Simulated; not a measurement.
# Charge state 0 of Pb_Ga in Ga2O3 (C2/m)

One charge state (0) of a substitutional impurity in Ga2O3 (C2/m), run in a cell of 120 host atoms with 1 Ga taken out and 1 Pb put in.

Main program and level: unnamed code; plane-wave PAW DFT, r2SCAN; relaxation and single points of a defect supercell.

### Step 1. The starting structure

The cell holds 120 atoms: 47 Ga, 72 O and 1 Pb. Cell: a = 12.253 Å, b = 9.117 Å, c = 11.616 Å, α = 90.0°, β = 103.8°, γ = 90.0°. It derives from Ga2O3 (space group C2/m). Nearest the centre at fractional (0.591, 0.500, 0.397): Pb48 at 0.00 Å, O78 at 1.83 Å, O90 at 1.84 Å, O50 at 1.84 Å, O56 at 1.87 Å, Ga88 at 3.04 Å, Ga8 at 3.04 Å, Ga42 at 3.28 Å.

Known beforehand: the electronic dielectric constant, (4.07, 4.18, 4.18), and the static one, principal values (10.78, 10.83, 13.86), computed on the host (DFPT, PBEsol, on the r2SCAN cell), and a cell off the functional's own equilibrium shifts the ionic part.

The cell's shortest repeat is 9.1 Å.

The run is spin-polarised, with the moment locked to 1 μB.

### Step 2. Relaxing the atoms, r2SCAN

Random displacements of about 0.05 Å break the site symmetry at the start, so that the relaxation can reach a distorted minimum if there is one. Forces are taken at one point at (¼, ¼, ¼). The electron count is odd, so at least one spin is unpaired; this run locks the moment at 1 μB.

File q0_M1.relax/input.yaml:

```yaml
crystal:
  lattice:
    - [12.25319083, 0.0, -0.00523009]
    - [0.0, 3.03896096, 0.0]
    - [-1.38346229, 0.0, 5.64095242]
  atoms:
    - { symbol: Ga, position: [0.34129147, 0.0, 0.68554557] }
    - { symbol: Ga, position: [0.84129147, 0.5, 0.68554557] }
    - { symbol: Ga, position: [0.15870853, 0.5, 0.31445443] }
    - { symbol: Ga, position: [0.65870853, 0.0, 0.31445443] }
    - { symbol: Ga, position: [0.4094761, 0.5, 0.2051927] }
    - { symbol: Ga, position: [0.9094761, 0.0, 0.2051927] }
    - { symbol: Ga, position: [0.0905239, 0.0, 0.7948073] }
    - { symbol: Ga, position: [0.5905239, 0.5, 0.7948073] }
    - { symbol: O, position: [0.003746, 0.5, 0.74380369] }
    - { symbol: O, position: [0.503746, 0.0, 0.74380369] }
    - { symbol: O, position: [0.496254, 0.0, 0.25619631] }
    - { symbol: O, position: [0.996254, 0.5, 0.25619631] }
    - { symbol: O, position: [0.32666853, 0.5, 0.43647625] }
    - { symbol: O, position: [0.82666853, 0.0, 0.43647625] }
    - { symbol: O, position: [0.17333147, 0.0, 0.56352375] }
    - { symbol: O, position: [0.67333147, 0.5, 0.56352375] }
    - { symbol: O, position: [0.16419004, 0.0, 0.10911846] }
    - { symbol: O, position: [0.66419004, 0.5, 0.10911846] }
    - { symbol: O, position: [0.33580996, 0.5, 0.89088154] }
    - { symbol: O, position: [0.83580996, 0.0, 0.89088154] }
  supercell: [1, 3, 2]
  defects: [{ substitution: { at: 47, symbol: Pb } }]
basis:
  ecutwfc: 500
  xc_grid: 2
hamiltonian:
  xc: r2scan
  pseudopotentials: { kind: paw, paw: { folder: soft_1 } }
kpoints:
  mp_grid: { grid: [1, 1, 1], shift: [0.25, 0.25, 0.25] }
magnetization:
  spin_polarized: true
  initial_magnetization: 1
  spin_locking: { lock_magnetization: hard }
scf:
  occupations: { method: fixed }
  max_iter: 100
output:
  forces: true
  charged_corrections:
    epsilon: [4.07, 4.18, 4.18]
    static_epsilon: [[11.02, 0.0, -0.83], [0.0, 10.83, 0.0], [-0.83, 0.0, 13.62]]
relax:
  f_tol: 0.02
  max_steps: 80
  random_displacement: { amplitude: 0.05, seed: 9194 }
checkpoint:
  write: "../q0_M1.relax.run"
  compress: false
  write_wavefunctions: true
  write_every: 100000
```

The run is started by

```
> dft run input.yaml --threads 32 --pin off --max-ram 56524MiB --backend cuda --events-out ev --progress --plain --runs-dir out --max-vram 78GiB
```

Log:

```text
Warning: This run holds its total moment fixed (magnetization.spin_locking.lock_magnetization: hard) and mixes its density by anderson or broyden (scf.mixing.algorithm, typed or taken by auto). Slabs  [...]
Engine: dft, aarch64-unknown-linux-gnu
[...]
Pseudopotential: Ga, paw, valence charge 13, recommended cutoff 500 eV (meta_gga), soft_1/Ga.paw
Pseudopotential: O, paw, valence charge 6, recommended cutoff 500 eV (meta_gga), soft_1/O.paw
Pseudopotential: Pb, paw, valence charge 14, recommended cutoff 500 eV (meta_gga), soft_1/Pb.paw
Functional definition: r2SCAN
[...]
Crystal: 120 atoms, lattice volume = 1260.180 Å³
Basis set: ecut = 500 eV, 32007 PW (Γ), exchange–correlation on 180×144×180 points (8 copies of the dense FFT grid, shifted against one another)
[...]
Functional: x = r2scan, c = r2scan; τ floored in thin density (d = 2e-4 eV/Å³)
SCF iter   1: F=—  HF=-231083.474120 eV  |F-HF|=—  |Δ(HF+E_count)|=         —  Δρ=6.64e-2 (↑6.45e-2 ↓6.64e-2)  dr2=1.11e2  dr2_τ=2.06e0  dr2_m=1.18e-2  M=1.000 μB ∫|m|=1.076 μB  β_m=1.20  ethr=3.10e-3 [...]
[...]
spin=Collinear: Resta preconditioning applied to the charge; magnetization (m = ρ↑ − ρ↓) channel mixes plain (no charge-response kernel on spin).
SCF iter   2: F=—  HF=-231066.764737 eV  |F-HF|=—  |Δ(HF+E_count)|=    1.67e1  Δρ=4.39e-2 (↑4.39e-2 ↓4.37e-2)  dr2=4.86e1  dr2_τ=1.75e-1  dr2_m=1.08e-3  M=1.000 μB ∫|m|=1.136 μB  β_m=1.20  ethr=3.10e- [...]
[...]
SCF 1 converged in 12 iterations: F = -231056.590619 eV  dr2 = 9.98e-6
[...]
SCF 3 converged in 8 iterations: F = -231062.043530 eV  dr2 = 2.61e-5
[...]
SCF 6 converged in 10 iterations: F = -231062.343993 eV  dr2 = 6.84e-8
[...]
SCF 9 converged in 2 iterations: F = -231062.346139 eV  dr2 = 1.09e-8
[...]
```

Wall time 19 s (1 × NVIDIA GB200 with 32 threads of Arm Neoverse V2, shared host); peak memory 4.2 GiB; 65 s of CPU time.

Relaxation path:

| step | energy less that of the first step (eV) | largest force component (eV/Å) |
| --- | --- | --- |
| 1 | 0.0000 | 6.3376 |
| 2 | -4.4948 | 1.8334 |
| 3 | -5.4529 | 2.4016 |
| 4 | -5.5940 | 0.5369 |
| 5 | -5.7461 | 0.0789 |
| 6 | -5.7534 | 0.0880 |
| 7 | -5.7555 | 0.0106 |
| 8 | -5.7555 | 0.0106 |

The atoms that moved most (Å, from the sites as typed, ahead of the random displacement, the mean shift of all atoms taken out):

| atom | dx | dy | dz | length |
| --- | --- | --- | --- | --- |
| O78 | 0.187 | 0.000 | 0.272 | 0.330 |
| O50 | -0.148 | -0.222 | -0.063 | 0.274 |
| O90 | -0.147 | 0.222 | -0.064 | 0.274 |
| O56 | 0.169 | 0.000 | -0.191 | 0.255 |
| O99 | -0.104 | 0.025 | 0.016 | 0.108 |
| O19 | -0.104 | -0.025 | 0.016 | 0.108 |
| Ga64 | 0.005 | -0.028 | 0.099 | 0.103 |
| Ga104 | 0.005 | 0.028 | 0.099 | 0.103 |

The largest force component ends at 0.0106 eV/Å, within the tolerance of 0.02 eV/Å. The energy fell by 5.76 eV, counted from the randomly displaced start.

Neighbours of Pb48 at the end:

| atom | distance (Å) |
| --- | --- |
| O78 | 2.112 |
| O50 | 2.116 |
| O90 | 2.116 |
| O56 | 2.148 |
| Ga8 | 3.093 |
| Ga88 | 3.093 |
| O60 | 3.272 |
| O100 | 3.273 |
| O59 | 3.275 |

### Step 3. Single point on the relaxed structure

The relaxed structure is kept and the sampling changed to a 2×2×2 shifted mesh. This run also reports how far each state near the gap is spread, and the spin density at the nuclei.

The sampling is now a 2×2×2 shifted mesh.

File q0_M1.point/input.yaml:

```yaml
crystal:
  checkpoint: "../q0_M1.relax.run"
  host: checkpoint
basis:
  ecutwfc: 500
  xc_grid: 2
hamiltonian:
  xc: r2scan
  pseudopotentials: { kind: paw, paw: { folder: soft_1 } }
kpoints:
  mp_grid: { grid: [2, 2, 2], shift: [0.5, 0.5, 0.5] }
magnetization:
  spin_polarized: true
  initial_magnetization: 1
  spin_locking: { lock_magnetization: hard }
scf:
  occupations: { method: fermi_dirac, width: 0.01 }
  max_iter: 100
output:
  forces: true
  eigenvalues: true
  charged_corrections:
    epsilon: [4.07, 4.18, 4.18]
    static_epsilon: [[11.02, 0.0, -0.83], [0.0, 10.83, 0.0], [-0.83, 0.0, 13.62]]
    defect_position: [0.590524, 0.5, 0.397404]
  eigenstates: { localisation: true }
  populations: true
  efg: {}
  band_densities: [{ bands: [v1, v1] }, { bands: [c1, c1] }]
  write_density: true
  write_potential: true
  volumetric_format: npy
checkpoint:
  read: "../q0_M1.relax.run"
  write: "../q0_M1.point.run"
  compress: false
  write_wavefunctions: false
  write_every: 100000
```

Log:

```text
[...]
crystal.checkpoint: the structure is that of <dir>, a `relax` run, at its step 8: its result, under r2scan at a charge of 0 e; 120 atoms read, 0 with a starting moment; crystal.structure_sha256 for th [...]
Pb: output.efg is read without spin–orbit coupling, which moves field gradients at and beside such atoms by some per cent and up to a factor of two; PAW files take it under magnetization.noncollinear  [...]
[...]
Crystal: 120 atoms, lattice volume = 1260.180 Å³
Basis set: ecut = 500 eV, 32007 PW (Γ), exchange–correlation on 180×144×180 points (8 copies of the dense FFT grid, shifted against one another)
Bands: 649, of which v1, the nominal top of the filled ones, is band 529 counted from 1 (528 counted from 0)
[...]
k-points: 4 of 8 (time reversal used)
[...]
SCF 1 converged in 6 iterations: F = -231062.338500 eV  dr2 = 5.74e-8
[...]
SCF converged after 6 iterations
[...]
--- Löwdin populations: 120 sites ---
[...]
spilling = 0.002752 (of n_electrons = 1057.000000)
--- Band densities, each state counted as filled ---
[...]
```

Wall time 16 s (1 × NVIDIA GB200 with 32 threads); peak memory 5.5 GiB.

Under r2SCAN at a 2×2×2 shifted mesh the largest force component on this structure is 0.02 eV/Å.

From eigenstates.tsv, first k-point; energies on the run's zero. The participation number counts the atoms that a state is spread over, of 120; bands count from 0.

| spin | band | energy (eV) | occupation | participation | largest share on | share |
| --- | --- | --- | --- | --- | --- | --- |
| down | 522 | 7.656 | 1.00 | 38.0 | O31 | 0.07 |
| down | 523 | 7.692 | 1.00 | 33.3 | O29 | 0.08 |
| down | 524 | 7.705 | 1.00 | 40.7 | O109 | 0.07 |
| down | 525 | 7.723 | 1.00 | 37.9 | O90 | 0.07 |
| down | 526 | 7.733 | 1.00 | 29.8 | O50 | 0.09 |
| down | 527 | 7.799 | 1.00 | 36.0 | O50 | 0.06 |
| down | 528 | 10.567 | 0.00 | 7.6 | Pb48 | 0.26 |
| down | 529 | 11.905 | 0.00 | 111.2 | Pb48 | 0.02 |
| down | 530 | 12.609 | 0.00 | 104.2 | Ga108 | 0.02 |
| down | 531 | 12.812 | 0.00 | 101.3 | Ga8 | 0.02 |
| down | 532 | 13.408 | 0.00 | 103.0 | Ga106 | 0.02 |
| up | 523 | 7.678 | 1.00 | 30.1 | O50 | 0.09 |
| up | 524 | 7.687 | 1.00 | 46.1 | O109 | 0.06 |
| up | 525 | 7.694 | 1.00 | 36.7 | O69 | 0.06 |
| up | 526 | 7.715 | 1.00 | 30.7 | O92 | 0.07 |
| up | 527 | 7.778 | 1.00 | 45.5 | O37 | 0.06 |
| up | 528 | 9.841 | 1.00 | 6.8 | Pb48 | 0.27 |
| up | 529 | 11.865 | 0.00 | 115.8 | Ga67 | 0.01 |
| up | 530 | 12.595 | 0.00 | 106.6 | Ga108 | 0.02 |
| up | 531 | 12.787 | 0.00 | 103.4 | Ga8 | 0.02 |
| up | 532 | 13.378 | 0.00 | 95.4 | Pb48 | 0.03 |
| up | 533 | 13.661 | 0.00 | 86.1 | Pb48 | 0.03 |

Under r2SCAN at the first k-point of a 2×2×2 shifted mesh, the highest filled state is spin up, spread over 7 of 120 atoms, and the lowest empty one, 0.73 eV above it, is spin down, spread over 8 of 120 atoms.

The largest moments in the atoms' spheres: O78 0.19, O56 0.13, O90 0.13, O50 0.13, Pb48 0.09, O76 0.01 μB.

Isotropic hyperfine couplings from the contact spin densities (Fermi contact term with core polarisation, no dipolar part), the largest:

| atom | isotope | distance from the centre (Å) | contact spin density (e/Å³) | A (MHz) |
| --- | --- | --- | --- | --- |
| Pb48 | 207Pb | 0.04 | 228 | 32098.1 |
| O78 | 17O | 2.15 | 1.18 | -105.6 |
| O90 | 17O | 2.11 | 1.10 | -99.2 |
| O50 | 17O | 2.12 | 1.10 | -99.2 |
| O56 | 17O | 2.12 | 1.09 | -98.2 |
| Ga68 | 69Ga | 5.81 | 0.157 | 25.0 |
| Ga81 | 69Ga | 3.43 | 0.134 | 21.4 |
| Ga41 | 69Ga | 3.43 | 0.134 | 21.3 |
| Ga88 | 69Ga | 3.09 | 0.0936 | 14.9 |
| Ga8 | 69Ga | 3.10 | 0.0933 | 14.9 |

From the caveats of place-levels on the r2SCAN run of this state at a 2×2×2 shifted mesh, each cut to its opening words:

- charge 0 (1 μB): its displacements don't fall off away from the defect: farther atoms stand 0.016 Å off the host's places
- charge 0 (1 μB): flagged: stability check not made

### Step 4. Results

| Item | Value |
| --- | --- |
| charge | 0 |
| total moment | 1.00 μB, locked in the input |
| energy gained in the first finished relaxation of this state as set up | 5.76 eV, from the randomly displaced start |
| largest displacement from the ideal sites | 0.33 Å |
| neighbours of Pb48 | O 2.11, O 2.12, O 2.12, O 2.15, Ga 3.09, Ga 3.09 Å |
| move of Pb48 off its site | 0.04 Å |
| highest filled state at the first k-point | spin up, spread over 7 of 120 atoms |
| lowest empty state at the first k-point | 0.73 eV above it, spin down, spread over 8 of 120 atoms |
| largest moment in an atom's sphere | 0.19 μB on O78 |
| largest contact hyperfine coupling | 32098 MHz (207Pb, Pb48) |

At charge 0 the cell relaxes by 5.76 eV from its start (a figure that depends in part on that start) in its first finished relaxation; after the last one (r2SCAN) atoms stand up to 0.33 Å from the ideal sites; at the first k-point the highest filled state is spread over 7 of 120 atoms and the lowest empty one lies 0.73 eV above it. place-levels (r2SCAN) holds charge 0 at 1 μB, and puts (0/−1) at 2.69 eV above the valence top, with a gap of 3.04 eV. The energy fell by 5.756 eV from the randomly displaced start; against the sites as typed, O78 ends farthest off, by 0.33 Å, once the mean shift is taken out. Keep in mind: r2SCAN makes the gap too small and tends to spread out bound carriers; spin–orbit coupling, which can matter with heavy atoms, is left out.

[Logs are printed without paths, hosts, clocks, repeated set-up lines and the standing remarks that a program may print on its own settings, such as how far it seeks lower states.]

[Hosts, paths, dates, database ids (printed as entryN), source tags and the programs' standing remarks are cut or masked in the printed files.]

[A defect's name tells the site on which it was built; relaxed atoms can leave that site.]

[For some hosts the program warned that the k-mesh of the response run may be too coarse for force constants and the static dielectric constant; such warnings are not shown here.]
